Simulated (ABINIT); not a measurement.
# Beyond one shot: PbI2 (P-3m1)

Aim: iterate the self-energy on PbI2 (P-3m1) and follow the gap from cycle to cycle.

Program: ABINIT 10.8.3. Level of theory: PBE and many-body steps on it, plane waves. Results are calculated unless marked as measured.

### 1. Set-up

Symmetry: P-3m1, No. 164, trigonal system. Conventional cell: a = 4.555 Å, b = 4.555 Å, c = 6.977 Å, α = 90.00°, β = 90.00°, γ = 120.00°. Nearest to Pb lie 6 I at 3.21 Å. Nearest to I lie 3 Pb at 3.21 Å. Farther neighbours and most contacts between anions are not listed.

The cell and positions come from the Crystallography Open Database and are kept as given unless a step says otherwise. Spin-orbit coupling is left out unless a step names it.

### 2. Empty states on the mesh, 3×3×2 mesh, 142 bands

This step: ABINIT 10.8.3; DFT, PBE, plane waves, norm-conserving pseudopotentials.

The sums over transitions need many empty states on a uniform mesh; this step solves for them.

run.abi

```
acell 3*1.0 Angstrom
rprim 
  4.554999999978 0.000000000005 0.000000000000
  -2.277499999993 3.944745714217 0.000000000000
  0.000000000000 0.000000000000 6.977000000000
ntypat 2
znucl 82 53
natom 3
typat 1 2 2
xred 
  0.000000000000 0.000000000000 0.000000000000
  0.333333333333 0.666666666667 0.265000000000
  0.666666666667 0.333333333333 0.735000000000
pp_dirpath "pseudos"
pseudos "Pb.upf, I.upf"
ecut 34
ngkpt 3 3 2
nshiftk 1
shiftk 0 0 0
kptopt 1
chksymbreak 0
iscf -2
irdden 1
istwfk *1
nband 142
nbdbuf 12
tolwfr 1e-09
nstep 60
prtvol 0
indata_prefix "in"
outdata_prefix "out"
tmpdata_prefix "tmp"
```

Command:

```
OMP_NUM_THREADS=1 mpirun -n 4 abinit run.abi > log
```

Numbers of over 12 decimals in the logs are rounded to 6 here.

Log:

```text
.Version 10.8.3 of ABINIT. v10.8.2 released Aug 2026.

 Symmetries : space group P-3 m 1 (#164); Bravais hP (primitive hexag.)
[... echo of the input left out ...]
== DATASET  1 ==================================================================
-   mpi_nproc: 4, omp_nthreads: 1 (-1 if OMP is not activated)

--- !DatasetInfo
iteration_state: {dtset: 1, }
dimensions: {natom: 3, nkpt: 6, mband: 142, nsppol: 1, nspinor: 1, nspden: 1, mpw: 8051, }
cutoff_energies: {ecut:  34.0, pawecutdg:  -1.0, }
[...]
1.54444    1.57680    1.57837    1.57837    1.58229    1.58626    1.58626    1.60399
   1.60399    1.60710    1.61482    1.63772    1.64739    1.64739    1.64948    1.64948
   1.70486    1.73643    1.78207    1.78316    1.78722    1.79047
 prteigrs : prtvol=0 or 1, do not print more k-points.

== END DATASET(S) ==============================================================
================================================================================

 -outvars: echo values of variables after computation  --------
            nband         142
             nkpt           6
          spgroup         164
 [... the other variables as echoed above ...]

 Calculation completed.
```

Elapsed: 2.3 min, on 4 MPI ranks of Intel Xeon Platinum 8259CL at 2.50GHz (Skylake/Cascade Lake), shared host; peak memory 0.47 GiB; 9.2 min of CPU time.

This step gave:

```yaml
gap: 2.234 eV
k_of_the_valence_top: 0, 0, 0.5
k_of_the_conduction_bottom: 0, 0, 0.5
least_direct_gap: 2.234 eV
k_points_computed: 6
lowest_point_of_the_top_converged_band_above_the_valence_top: 39.77 eV
```

On this mesh the gap is 2.234 eV.

The density comes from a self-consistent run that is not shown.

### 3. Screening, 3×3×2 mesh, 130 bands, screening to 108.8 eV

The RPA dielectric matrix is built and inverted for each q.

This step: RPA screening on PBE, plane waves, norm-conserving pseudopotentials.

run.abi, as its differences from that of step 2:

```diff
@@ -21,10 +21,11 @@
 chksymbreak 0
-iscf -2
-irdden 1
 istwfk *1
-nband 142
-nbdbuf 12
-tolwfr 1e-09
-nstep 60
-prtvol 0
+occopt 1
+irdwfk 1
+optdriver 3
+nband 130
+ecuteps 4
+inclvkb 2
+awtr 1
+symchi 1
 indata_prefix "in"
```

Log:

```text
.Version 10.8.3 of ABINIT. v10.8.2 released Aug 2026.

 Symmetries : space group P-3 m 1 (#164); Bravais hP (primitive hexag.)
[... echo of the input left out ...]
== DATASET  1 ==================================================================
-   mpi_nproc: 4, omp_nthreads: 1 (-1 if OMP is not activated)

--- !DatasetInfo
iteration_state: {dtset: 1, }
dimensions: {natom: 3, nkpt: 6, mband: 130, nsppol: 1, nspinor: 1, nspden: 1, mpw: 8051, }
cutoff_energies: {ecut:  34.0, pawecutdg:  -1.0, }
electrons: {nelect:   7.20000000E+01, charge:   0.00000000E+00, occopt:   1.00000000E+00, tsmear:   1.00000000E-02, }

 SCREENING: Calculation of the susceptibility and dielectric matrices

 Based on a program developped by R.W. Godby, V. Olevano, G. Onida, and L. Reining.
 Incorporated in ABINIT by V. Olevano, G.-M. Rignanese, and M. Torrent.
.Using double precision arithmetic ; gwpc =  8

[... cell and pseudopotentials left out ...]
--------------------------------------------------------------------------------

 ==== K-mesh for the wavefunctions ====
 Number of points in the irreducible wedge :     6
[... list of points left out ...]
 Together with 12 symmetry operations and time-reversal symmetry
 yields    18 points in the full Brillouin Zone.

 ==== Q-mesh for the screening function ====
 Number of points in the irreducible wedge :     6
[... list of points left out ...]
 Together with 12 symmetry operations and time-reversal symmetry
 yields    18 points in the full Brillouin Zone.

 setmesh: FFT mesh size selected  =    27x   27x   48
          total number of points  =        34992

 vcoul_init : cutoff-mode = AUXILIARY_FUNCTION
 q-points for optical limit:   1
     1)      0.000010    0.000020    0.000030

- screening: taking advantage of time-reversal symmetry
- Maximum band index for partially occupied states nbvw = 36
- Remaining bands to be divided among processors   nbcw = 94
- Number of bands treated by each node ~23

 Number of electrons calculated from density =   72.0000; Expected =   72.0000
 average of density, n =  0.085106
 r_s =    1.4103
 omega_plasma =   28.1407 [eV]

 calculating chi0 at frequencies [eV] :
  1    0.000000E+00    0.000000E+00
  2    0.000000E+00    2.814074E+01

--------------------------------------------------------------------------------
  q-point number  1        q = ( 0.000000, 0.000000, 0.000000) [r.l.u.]
--------------------------------------------------------------------------------
[... chi0 elements left out ...]
 For q-point:  0.000010 0.000020 0.000030
  dielectric constant =   6.0839
  dielectric constant without local fields =   7.5420

  Average fulfillment of the sum rule on Im[epsilon] for q-point    1 :     52.72  [%]
[... wings left out ...]
  q-point number  2        q = ( 0.333333, 0.000000, 0.000000) [r.l.u.]
--------------------------------------------------------------------------------
[... chi0 elements left out ...]
  Average fulfillment of the sum rule on Im[epsilon] for q-point    2 :     58.20  [%]

 [... 4 further q-points ...]
```

It took 97 s on 4 MPI ranks; peak memory 1.4 GiB.

Numbers from this step:

| Property | Result |
| --- | --- |
| ε∞ with local fields, on this mesh, along the program's q direction | 6.084 |
| the same without local fields | 7.542 |
| plasma frequency | 28.14 eV |
| plane waves in the screening matrix | 311 |

Local fields lower ε∞ by 19 %. On a Γ-centred mesh this coarse the value itself is usually too large, while a short band sum pulls it down.

### 4. G0W0

The self-energy is evaluated for the states that the input lists, and the levels follow from it, in one-shot runs by the linearised quasiparticle equation.

This step: G0W0 on PBE, plane waves, norm-conserving pseudopotentials.

run.abi, as its differences from that of step 3:

```diff
@@ -24,8 +24,17 @@
 irdwfk 1
-optdriver 3
+optdriver 4
 nband 130
+gwcalctyp 0
+ecutsigx 34
+symsigma 1
+nkptgw 2
+kptgw 
+  0.0000000000 0.0000000000 0.5000000000
+  0.0000000000 0.0000000000 0.0000000000
+bdgw 
+  34 39
+  34 39
 ecuteps 4
-inclvkb 2
-awtr 1
-symchi 1
+irdscr 1
+ppmodel 1
 indata_prefix "in"
```

Log:

```text
.Version 10.8.3 of ABINIT. v10.8.2 released Aug 2026.

 Symmetries : space group P-3 m 1 (#164); Bravais hP (primitive hexag.)
[... echo of the input left out ...]
== DATASET  1 ==================================================================
-   mpi_nproc: 4, omp_nthreads: 1 (-1 if OMP is not activated)

--- !DatasetInfo
iteration_state: {dtset: 1, }
dimensions: {natom: 3, nkpt: 6, mband: 130, nsppol: 1, nspinor: 1, nspden: 1, mpw: 8051, }
cutoff_energies: {ecut:  34.0, pawecutdg:  -1.0, }
electrons: {nelect:   7.20000000E+01, charge:   0.00000000E+00, occopt:   1.00000000E+00, tsmear:   1.00000000E-02, }

 SIGMA: Calculation of the GW corrections

 Based on a program developped by R.W. Godby, V. Olevano, G. Onida, and L. Reining.
 Incorporated in ABINIT by V. Olevano, G.-M. Rignanese, and M. Torrent.
.Using double precision arithmetic ; gwpc =  8

[... cell and pseudopotentials left out ...]
--------------------------------------------------------------------------------

 ==== K-mesh for the wavefunctions ====
 Number of points in the irreducible wedge :     6
[... list of points left out ...]
 Together with 12 symmetry operations and time-reversal symmetry
 yields    18 points in the full Brillouin Zone.

 ==== Q-mesh for screening function ====
 Number of points in the irreducible wedge :     6
[... list of points left out ...]
 Together with 12 symmetry operations and time-reversal symmetry
 yields    18 points in the full Brillouin Zone.

 vcoul_init : cutoff-mode = AUXILIARY_FUNCTION
 q-points for optical limit:   1
     1)      0.000010    0.000020    0.000030
 setmesh: FFT mesh size selected  =    40x   40x   72
          total number of points  =       115200

 Number of electrons calculated from density =   72.0000; Expected =   72.0000
 average of density, n =  0.085106
 r_s =    1.4103
 omega_plasma =   28.1407 [eV]

 === KS Band Gaps ===
  >>>> For spin  1
   Minimum direct gap =   2.2338 [eV], located at k-point      :   0.0000  0.0000  0.5000
   Fundamental gap    =   2.2338 [eV], Top of valence bands at :   0.0000  0.0000  0.5000
                                       Bottom of conduction at :   0.0000  0.0000  0.5000
 SIGMA fundamental parameters:
 PLASMON POLE MODEL  1
 number of plane-waves for SigmaX                 8051
 number of plane-waves for SigmaC and W            311
 number of plane-waves for wavefunctions          8051
 number of bands                                   130
 number of independent spin polarizations            1
 number of spinorial components                      1
 number of k-points in IBZ                           6
 number of q-points in IBZ                           6
 number of symmetry operations                      12
 number of k-points in BZ                           18
 number of q-points in BZ                           18
 number of frequencies for dSigma/dE                 9
 frequency step for dSigma/dE [eV]                0.25
 number of omega for Sigma on real axis              0
 max omega for Sigma on real axis  [eV]           0.00
 zcut for avoiding poles [eV]                     0.10

 EPSILON^-1 parameters (SCR file):
 dimension of the eps^-1 matrix on file            311
 dimension of the eps^-1 matrix used               311
 number of plane-waves for wavefunctions          8051
 number of bands                                   130
 number of q-points in IBZ                           6
 number of frequencies                               2
 number of real frequencies                          1
 number of imag frequencies                          1

 matrix elements of self-energy operator (all in [eV])

 Perturbative Calculation

--- !SelfEnergy_ee
iteration_state: {dtset: 1, }
kpoint     : [   0.000,    0.000,    0.500, ]
spin       : 1
KS_gap     :    2.234
QP_gap     :    2.996
Delta_QP_KS:    0.762
data: !SigmaeeData |
     Band     E0 <VxcDFT>   SigX SigC(E0)      Z dSigC/dE  Sig(E)    E-E0       E
       34   3.214 -13.619 -16.284   2.133   0.798  -0.254 -14.043  -0.424   2.790
       35   3.214 -13.619 -16.284   2.133   0.798  -0.254 -14.043  -0.424   2.790
       36   3.966 -13.941 -15.803   1.572   0.805  -0.242 -14.174  -0.233   3.733
       37   6.200  -9.978  -6.277  -3.061   0.827  -0.210  -9.449   0.529   6.729
       38   7.163 -10.948  -7.106  -2.985   0.822  -0.217 -10.244   0.704   7.866
       39   7.163 -10.948  -7.106  -2.985   0.822  -0.217 -10.244   0.704   7.866

--- !SelfEnergy_ee
iteration_state: {dtset: 1, }
kpoint     : [   0.000,    0.000,    0.000, ]
spin       : 1
KS_gap     :    3.192
QP_gap     :    4.112
Delta_QP_KS:    0.920
data: !SigmaeeData |
     Band     E0 <VxcDFT>   SigX SigC(E0)      Z dSigC/dE  Sig(E)    E-E0       E
[...]
37   6.445 -10.167  -6.467  -3.024   0.824  -0.214  -9.610   0.557   7.002
       38   7.346 -11.220  -7.300  -3.018   0.819  -0.221 -10.481   0.739   8.085
       39   7.346 -11.220  -7.300  -3.018   0.819  -0.221 -10.481   0.739   8.085

== END DATASET(S) ==============================================================
================================================================================

 -outvars: echo values of variables after computation  --------
           etotal      0.0000000000E+00
            nband         130
             nkpt           6
          spgroup         164
 [... the other variables as echoed above ...]

 Calculation completed.
```

The job ended after 21 s (4 MPI ranks; peak memory 1.2 GiB; 85 s of CPU time).

Numbers from this step:

* G0W0 gap on the points computed: 2.996 eV
* starting gap on the mesh: 2.234 eV
* k of the valence top: 0, 0, 0.5
* k of the conduction bottom: 0, 0, 0.5
* Z at the valence top: 0.805
* Z at the conduction bottom: 0.827
* least direct G0W0 gap on the computed points: 2.996 eV

The gap on the mesh goes from 2.23 eV to 3.00 eV, a correction of +0.76 eV.

### 5. Self-consistent COHSEX, cycle 1

This step: self-consistent COHSEX on PBE, plane waves, norm-conserving pseudopotentials.

run.abi, as its differences from that of step 4:

```diff
@@ -26,15 +26,23 @@
 nband 130
-gwcalctyp 0
+gwcalctyp 27
 ecutsigx 34
-symsigma 1
-nkptgw 2
+symsigma 0
+nkptgw 6
 kptgw 
+  0.0000000000 0.0000000000 0.0000000000
+  0.3333333333 0.0000000000 0.0000000000
+  0.3333333333 0.3333333333 0.0000000000
   0.0000000000 0.0000000000 0.5000000000
-  0.0000000000 0.0000000000 0.0000000000
+  0.3333333333 0.0000000000 0.5000000000
+  0.3333333333 0.3333333333 0.5000000000
 bdgw 
-  34 39
-  34 39
+  30 42
+  30 42
+  30 42
+  30 42
+  30 42
+  30 42
 ecuteps 4
 irdscr 1
-ppmodel 1
+rhoqpmix 0.3
 indata_prefix "in"
```

Log:

```text
.Version 10.8.3 of ABINIT. v10.8.2 released Aug 2026.

 Symmetries : space group P-3 m 1 (#164); Bravais hP (primitive hexag.)
[... echo of the input left out ...]
== DATASET  1 ==================================================================
-   mpi_nproc: 4, omp_nthreads: 1 (-1 if OMP is not activated)

--- !DatasetInfo
iteration_state: {dtset: 1, }
dimensions: {natom: 3, nkpt: 6, mband: 130, nsppol: 1, nspinor: 1, nspden: 1, mpw: 8051, }
cutoff_energies: {ecut:  34.0, pawecutdg:  -1.0, }
electrons: {nelect:   7.20000000E+01, charge:   0.00000000E+00, occopt:   1.00000000E+00, tsmear:   1.00000000E-02, }

 SIGMA: Calculation of the GW corrections

 Based on a program developped by R.W. Godby, V. Olevano, G. Onida, and L. Reining.
 Incorporated in ABINIT by V. Olevano, G.-M. Rignanese, and M. Torrent.
.Using double precision arithmetic ; gwpc =  8

[... cell and pseudopotentials left out ...]
--------------------------------------------------------------------------------

 ==== K-mesh for the wavefunctions ====
 Number of points in the irreducible wedge :     6
[... list of points left out ...]
 Together with 12 symmetry operations and time-reversal symmetry
 yields    18 points in the full Brillouin Zone.

 ==== Q-mesh for screening function ====
 Number of points in the irreducible wedge :     6
[... list of points left out ...]
 Together with 12 symmetry operations and time-reversal symmetry
 yields    18 points in the full Brillouin Zone.

 vcoul_init : cutoff-mode = AUXILIARY_FUNCTION
 q-points for optical limit:   1
     1)      0.000010    0.000020    0.000030
 setmesh: FFT mesh size selected  =    40x   40x   72
          total number of points  =       115200

 Number of electrons calculated from density =   72.0000; Expected =   72.0000
[...]
KS_gap     :    3.905
QP_gap     :    5.491
Delta_QP_KS:    1.586
data: !SigmaeeData |
     Band     E_DFT   <VxcDFT>   E(N-1)  <Hhartree>   SigX  SigC[E(N-1)]    Z     dSigC/dE  Sig[E(N)]  DeltaE  E(N)_pert E(N)_diago
[...]
--- !SelfEnergy_ee
iteration_state: {dtset: 1, }
kpoint     : [   0.333,    0.333,    0.500, ]
spin       : 1
KS_gap     :    3.474
QP_gap     :    5.025
Delta_QP_KS:    1.551
data: !SigmaeeData |
     Band     E_DFT   <VxcDFT>   E(N-1)  <Hhartree>   SigX  SigC[E(N-1)]    Z     dSigC/dE  Sig[E(N)]  DeltaE  E(N)_pert E(N)_diago
[...]
41    11.735    -8.695    11.735    20.431    -4.291    -5.022     1.000     0.000    -9.313    -0.618    11.117    11.118
       42    11.735    -8.695    11.735    20.431    -4.291    -5.021     1.000     0.000    -9.312    -0.617    11.118    11.119

 New Fermi energy :        1.349308E-01 Ha ,    3.671655E+00 eV

 === QP Band Gaps ===
  >>>> For spin  1
   Minimum direct gap =   3.6424 [eV], located at k-point      :   0.0000  0.0000  0.5000
   Fundamental gap    =   3.6424 [eV], Top of valence bands at :   0.0000  0.0000  0.5000
                                       Bottom of conduction at :   0.0000  0.0000  0.5000

 writing QP data on file : out_QPS

 Convergence of QP corrections
 >>>>> For spin  1 <<<<<
.  kptgw no:  1; Maximum DeltaE = (  -0.000  -0.000) for band index:  1
.  kptgw no:  2; Maximum DeltaE = (  11.345   0.000) for band index:  1
.  kptgw no:  3; Maximum DeltaE = (  -0.000   0.000) for band index:  1
.  kptgw no:  4; Maximum DeltaE = (  -0.762   0.000) for band index:  1
.  kptgw no:  5; Maximum DeltaE = (  -0.787   0.000) for band index:  1
.  kptgw no:  6; Maximum DeltaE = (  -0.781   0.000) for band index:  1

== END DATASET(S) ==============================================================
================================================================================

 -outvars: echo values of variables after computation  --------
           etotal      0.0000000000E+00
            nband         130
             nkpt           6
          spgroup         164
 [... the other variables as echoed above ...]

 Calculation completed.
```

The job ended after 78 s (4 MPI ranks; peak memory 1.9 GiB; 5.2 min of CPU time).

This step gave:

| Property | Result |
| --- | --- |
| quasiparticle gap on the mesh | 3.643 eV |
| gap of the density functional on the mesh | 2.234 eV |
| k of the valence top | 0, 0, 0.5 |
| k of the conduction bottom | 0, 0, 0.5 |
| Z at the valence top | 1 |
| Z at the conduction bottom | 1 |
| least direct quasiparticle gap on the computed points | 3.643 eV |

Against G0W0 in ABINIT (3×3×2 mesh, 130 bands, screening to 108.8 eV, Godby-Needs plasmon pole), the gap moves by +0.647 eV.

(Continued in part 2 of 4.)

[Paths, hosts, dates, memory and timing lines, banners, echoed tables and standing remarks are left out of the program output.]

[Logs are printed without paths, hosts, clocks, repeated set-up lines and the standing remarks that a program may print on its own settings, such as how far it seeks lower states.]

[Runs of the session that timed out or met a known fault of the program may be left out.]

[Hosts, paths, dates, database ids (printed as entryN), source tags and the programs' standing remarks are cut or masked in the printed files.]

[G0W0 gaps are taken among the corrected bands and points alone; a level outside them can change the order at an edge.]

[Where the unnamed code stands beside ABINIT at settings called matched, ABINIT's density can come from a denser mesh and the files from another edition; pairs whose starting gaps differed by over 0.03 eV were left out, so agreement reads better than it is.]
